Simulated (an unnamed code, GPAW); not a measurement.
**Energy-loss spectra of AsN (model structure) at finite momentum**

What would EELS show for AsN (model structure) at finite q? The structure is a model built here, which may or may not match a known phase. The cell is first relaxed with the unnamed code.

Method: DFT, revPBE, plane-wave PAW (GPAW data sets), scalar-relativistic, RPA, finite momentum transfer, in GPAW 26.7.0.

Report form: the programs' logs are mostly left out.

## (1) Starting point

The cell holds 4 atoms: 2 As and 2 N. Its edges and angles: a = 3.985 Å, b = 3.010 Å, c = 27.888 Å, α = 90.0°, β = 90.0°, γ = 90.0°. All P replaced by N in a single layer of AsP. Vacuum lies along c. The height across the vacuum is the one that the program set for its solve, not the one typed.

## (2) Relaxation

The structure was built or cut out here, so it is relaxed before any spectrum is computed.

This step: DFT, revPBE, plane-wave PAW, default files, scalar-relativistic, relaxation (unnamed code).

File input.yaml:

```yaml
crystal:
  lattice:
    - [3.98453391, 0.0, 0.0]
    - [0.0, 3.00964392, 0.0]
    - [0.0, 0.0, 18.38614449]
  atoms:
    - { symbol: As, position: [0.65624906, 0.5, 0.55558697] }
    - { symbol: As, position: [0.47109354, 0.5, 0.44441303] }
    - { symbol: "N", position: [-5.0e-09, 0.0, 0.54982135] }
    - { symbol: "N", position: [0.127342605, 0.0, 0.45017865] }
  periodic: [true, true, false]
kpoints:
  mp_grid: { grid: [6, 7, 1] }
scf:
  occupations: { method: fermi_dirac, width: 0.05 }
hamiltonian:
  xc: revpbe
output:
  forces: true
  stress: true
relax:
  f_tol: 0.02
  max_steps: 50
  cell: {}
```

Run with:

```
$ dft run input.yaml --threads 1 --pin off --max-ram 4096MiB --backend cpu --events-out ev --progress --plain --runs-dir out
```

Wall time 3 min (1 thread of Arm Neoverse N1, shared host); peak memory 0.54 GiB.

With the open boundary the program solves in a cell lengthened to 27.9 Å along the normal; volumes below are of that cell.

Relaxation path:

| step | energy less that of the first step (eV) | largest force component (eV/Å) | volume (Å³) |
| --- | --- | --- | --- |
| 1 | 0.0000 | 5.3590 | 334.44 |
| 2 | -0.9096 | 1.8665 | 342.51 |
| 3 | -1.7231 | 0.9053 | 340.71 |
| 4 | -0.6557 | 9.5746 | 335.00 |
| 5 | -1.8511 | 0.3439 | 334.37 |
| 6 | -1.8655 | 0.1725 | 334.26 |
| 7 | -1.8679 | 0.0377 | 333.93 |
| 8 | -1.8673 | 0.0458 | 335.60 |
| 9 | -1.8680 | 0.0056 | 335.06 |
| 10 | -1.8679 | 0.0031 | 335.34 |
| 11* | -1.8687 | 0.0027 | 335.34 |
| 12 | -1.8685 | 0.0022 | 336.20 |
| 13* | -1.8688 | 0.0021 | 336.20 |

Relaxation steps marked * repeat the geometry before them on a plane-wave basis chosen anew for their cell, so energy and pressure can jump there. Relaxation step 4 was tried and not accepted.

Forces are held to the 4 operations that the run works with; a distortion that breaks them can't arise in this run.

| cell as run | before | after | change |
| --- | --- | --- | --- |
| a (Å) | 3.985 | 4.067 | +2.1 % |
| b (Å) | 3.010 | 2.964 | -1.5 % |

The atoms that moved most (Å, along periodic axes as changes of fractional coordinates times the final cell, across vacuum about the mean position):

| atom | dx | dy | dz | length |
| --- | --- | --- | --- | --- |
| As1 | 0.245 | 0.000 | 0.126 | 0.275 |
| As2 | -0.245 | 0.000 | -0.126 | 0.275 |
| N3 | 0.031 | 0.000 | -0.230 | 0.232 |
| N4 | -0.031 | 0.000 | 0.230 | 0.232 |

The relaxed structure:

```cif
data_structure
_symmetry_space_group_name_H-M 'P 1'
_symmetry_Int_Tables_number 1
_cell_length_a 4.0672
_cell_length_b 2.9640
_cell_length_c 27.8881
_cell_angle_alpha 90.000
_cell_angle_beta 90.000
_cell_angle_gamma 90.000
_cell_volume 336.20
loop_
_atom_site_label
_atom_site_type_symbol
_atom_site_fract_x
_atom_site_fract_y
_atom_site_fract_z
_atom_site_occupancy
As1 As 0.71642 0.50000 0.37081 1
As2 As 0.41092 0.50000 0.28847 1
N3 N 0.00753 0.00000 0.35425 1
N4 N 0.11981 0.00000 0.30503 1
```

The relaxation ends with a largest force component of 0.0021 eV/Å.

## (3) Ground state

The self-consistent density comes first; it also tells whether there is a gap, which decides the occupations and the need for a Drude term.

This step: DFT, revPBE, plane-wave PAW (GPAW data sets), scalar-relativistic, ground state (GPAW 26.7.0).

The cell differs from the one that the last finished run ended in (c 27.888 → 18.386 Å).

File gs.py:

```python
from ase import Atoms
from ase.dft.bandgap import bandgap
from gpaw import GPAW, PW, FermiDirac

atoms = Atoms(['As', 'As', 'N', 'N'],
              cell=[[4.067200642800, 0.000000000000, 0.000000000000],
                    [0.000000000000, 2.964047962400, 0.000000000000],
                    [0.000000000000, 0.000000000000, 18.386144490000]],
              scaled_positions=[[0.716419436800, 0.500000000000, 0.562446194900],
                                [0.410923163200, 0.500000000000, 0.437553805100],
                                [0.007531157200, 0.000000000000, 0.537323440300],
                                [0.119811442800, 1.000000000000, 0.462676559700]],
              pbc=[True, True, False])
atoms.calc = GPAW(mode=PW(400), xc='revPBE', kpts={'size': (6, 8, 1), 'gamma': True},
                  occupations=FermiDirac(0.05), maxiter=150, txt='gs.txt')
print('energy (eV)', atoms.get_potential_energy())
print('Fermi level (eV)', atoms.calc.get_fermi_level())
print('valence electrons', atoms.calc.get_number_of_electrons())
print('gap (eV)', bandgap(atoms.calc, output=None)[0])
print('direct gap (eV)', bandgap(atoms.calc, direct=True, output=None)[0])
atoms.calc.write('gs.gpw')
```

Run with:

```
$ OMP_NUM_THREADS=1 python gs.py
```

Read-outs, printed or worked out from the files:

| Item | Value |
| --- | --- |
| energy | -18.74 eV |
| Fermi energy | -1.408 eV |
| gap on the k-mesh | 0.6285 eV |
| direct gap on the mesh | 1.425 eV |
| electrons | 20 |

There is a gap, 0.63 eV on this mesh (points off the mesh can give less).

## (4) Bands for the response

At the fixed density, many empty bands are solved on the mesh of the response, since the spectrum sums over them.

This step: DFT, revPBE, plane-wave PAW (GPAW data sets), scalar-relativistic, bands at fixed density (GPAW 26.7.0).

File nscf.py:

```python
from ase.dft.bandgap import bandgap
from gpaw import GPAW, FermiDirac

calc = GPAW('gs.gpw').fixed_density(kpts={'size': (18, 24, 1), 'gamma': True}, nbands=57, convergence={'bands': 51},
                                    occupations=FermiDirac(0.001), txt='nscf.txt')
print('gap (eV)', bandgap(calc, output=None)[0])
print('direct gap (eV)', bandgap(calc, direct=True, output=None)[0])
print('top band over the Fermi level (eV)', min(calc.get_eigenvalues(kpt=k)[50] for k in range(len(calc.get_ibz_k_points()))) - calc.get_fermi_level())
calc.write('full.gpw', mode='all')
```

Run with:

```
$ OMP_NUM_THREADS=1 python nscf.py
```

## (5) Loss at finite momentum

The inverse dielectric function at finite momentum is what electrons and inelastic X-rays measure.

This step: DFT, revPBE, plane-wave PAW (GPAW data sets), scalar-relativistic, RPA, finite momentum transfer (GPAW 26.7.0).

File eels.py:

```python
import numpy as np
from gpaw.response.df import DielectricFunction

df = DielectricFunction('full.gpw', frequencies={'type': 'nonlinear', 'domega0': 0.03, 'omega2': 8},
                        ecut=30,
                        eta=0.1,
                        nbands=51,
                        truncation='2D',
                        txt='df.txt')
for i, q_c in enumerate([[0.0000000000, 0.0833333333, 0.0000000000], [0.0000000000, 0.2500000000, 0.0000000000], [0.0000000000, 0.5000000000, 0.0000000000]]):
    df.get_eels_spectrum(xc='RPA', q_c=np.array(q_c), filename=f'eels_{i}.csv')
```

Run with:

```
$ OMP_NUM_THREADS=1 python eels.py
```

This step gave:

| Quantity | Value |
| --- | --- |
| centre of weight of the strongest loss peak in the window | 13.02 eV |

The loss function −Im 1/ε(q,E) has structure finer than the step of the table below, so its rows give means over 0.5 eV, whole bins alone (the curve runs from 0 to 18.0 eV). Peaks (eV: height): q = 0.18 Å⁻¹ 6.18: 0.468, 12.50: 1.27; q = 0.53 Å⁻¹ 13.86: 0.467, 16.03: 0.516; q = 1.06 Å⁻¹ 8.89: 0.116, 12.26: 0.182, 14.87: 0.225, 15.83: 0.246.

The momentum lies along (0.00, 1.00, 0.00); shown as far as the bands summed reach, 18 eV; for a sheet the height is as the program scales it. The loss function −Im 1/ε(q,E) by energy loss; means over each step:

| energy loss (eV) | q = 0.18 Å⁻¹ | q = 0.53 Å⁻¹ | q = 1.06 Å⁻¹ |
| --- | --- | --- | --- |
| 0.5 | 0.00155 | 4.3e-4 | 2.2e-4 |
| 1.0 | 0.00379 | 0.00113 | 5.0e-4 |
| 1.5 | 0.0128 | 0.00260 | 9.6e-4 |
| 2.0 | 0.0545 | 0.00701 | 0.00334 |
| 2.5 | 0.116 | 0.0128 | 0.00688 |
| 3.0 | 0.115 | 0.0225 | 0.0113 |
| 3.5 | 0.141 | 0.0396 | 0.0231 |
| 4.0 | 0.150 | 0.0730 | 0.0557 |
| 4.5 | 0.225 | 0.117 | 0.0519 |
| 5.0 | 0.222 | 0.125 | 0.0429 |
| 5.5 | 0.281 | 0.0992 | 0.0436 |
| 6.0 | 0.412 | 0.0852 | 0.0405 |
| 6.5 | 0.350 | 0.1000 | 0.0530 |
| 7.0 | 0.333 | 0.148 | 0.0672 |
| 7.5 | 0.367 | 0.122 | 0.0666 |
| 8.0 | 0.342 | 0.126 | 0.102 |
| 8.5 | 0.460 | 0.142 | 0.101 |
| 9.0 | 0.483 | 0.170 | 0.106 |
| 9.5 | 0.554 | 0.152 | 0.0875 |
| 10.0 | 0.626 | 0.163 | 0.0835 |
| 10.5 | 0.745 | 0.176 | 0.104 |
| 11.0 | 0.921 | 0.186 | 0.115 |
| 11.5 | 1.07 | 0.226 | 0.143 |
| 12.0 | 1.15 | 0.298 | 0.166 |
| 12.5 | 1.24 | 0.327 | 0.171 |
| 13.0 | 1.14 | 0.369 | 0.147 |
| 13.5 | 1.15 | 0.440 | 0.153 |
| 14.0 | 0.991 | 0.440 | 0.176 |
| 14.5 | 0.880 | 0.385 | 0.196 |
| 15.0 | 0.937 | 0.397 | 0.213 |
| 15.5 | 0.853 | 0.424 | 0.206 |
| 16.0 | 0.697 | 0.495 | 0.233 |
| 16.5 | 0.623 | 0.446 | 0.219 |
| 17.0 | 0.666 | 0.469 | 0.215 |
| 17.5 | 0.561 | 0.505 | 0.209 |

## (6) Results

```yaml
centre_of_weight_of_the_strongest_loss_peak_in_the_window: 13.0 eV
```

**Reading.** At q = 0.18 Å⁻¹ the loss function has distinct maxima near 12.5 eV, 13.4 eV, 15.2 eV and 16.9 eV. Heights and fine structure depend on the k-mesh and the broadening typed. The window ends at 18 eV, and stronger loss can lie above it. Excitons are missing, and the revPBE gap shifts the onset of loss.

[Machine, clock and banner lines and Python warnings are left out of the logs.]

[Logs are printed without paths, hosts, clocks, repeated set-up lines and the standing remarks that a program may print on its own settings, such as how far it seeks lower states.]

[Hosts, paths, dates, database ids (printed as entryN), source tags and the programs' standing remarks are cut or masked in the printed files.]
